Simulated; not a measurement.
# Calculated records

```xyz
2
Lattice="0.000 2.398 2.398 2.398 0.000 2.398 2.398 2.398 0.000" Properties=species:S:1:pos:R:3 pbc="T T T" subject="Lattice dynamics of BeS (F-43m)" method="DFT LDA, scalar-relativistic, plane waves, PAW; PAW set soft_1" program="unnamed code" settings_of_one_run="cutoff 420 eV, 8×8×8 k-mesh, 4×4×4 q-mesh, fixed occupations, PAW set soft 1" cost="3 runs, 33 s in all on 4 threads of Arm Neoverse V1, shared host (the runs of this entry)" notes="The database entry behind the starting cell differs from later determinations by our own check (0.1 to 0.3 % short, probably kX units). The program’s warnings: phonon interpolation lacks quadrupole term. The program warns that the interpolation holds no quadrupole term, so branches close to Γ can be off in this crystal. The PAW files were made for PBE and serve the other functionals too. With the macroscopic field of the longitudinal modes the top of the zone-centre spectrum lies at 680 cm⁻¹, against 593 cm⁻¹ without it. These are harmonic frequencies at zero temperature: anharmonic shifts, linewidths and thermal expansion are left out." space_group_within_0p01_a="F-43m" volume_per_atom="13.8 Å³" gap_on_the_k_mesh="2.83 eV" highest_optical_mode_at_the_zone_centre_no_lo_to_term="593 cm⁻¹" top_of_the_zone_centre_spectrum_with_the_field="680 cm⁻¹" lowest_optical_zone_centre_mode="593 cm⁻¹" mean_high_frequency_dielectric_constant="5.43" mean_static_dielectric_constant="7.14" largest_born_charge_third_of_the_trace="1.54 e" lowest_mode_on_the_q_mesh_acoustic_modes_at_gamma_apart="125 cm⁻¹" highest_frequency_on_the_path_or_at_a_solved_wavevector="680 cm⁻¹" zero_point_energy_per_atom="77.4 meV" heat_capacity_at_300_k="17.8 J/(mol atoms K)" vibrational_entropy_at_300_k="14.9 J/(mol atoms K)" debye_temperature_second_moment="842 K" imaginary_modes_on_the_4x4x4_q_mesh="none"
Be    0.000    0.000    0.000
S     1.199    1.199    1.199
```

[Logs are printed without paths, hosts, clocks, repeated set-up lines and the standing remarks that a program may print on its own settings, such as how far it seeks lower states.]

[Hosts, paths, dates, database ids (printed as entryN), source tags and the programs' standing remarks are cut or masked in the printed files.]
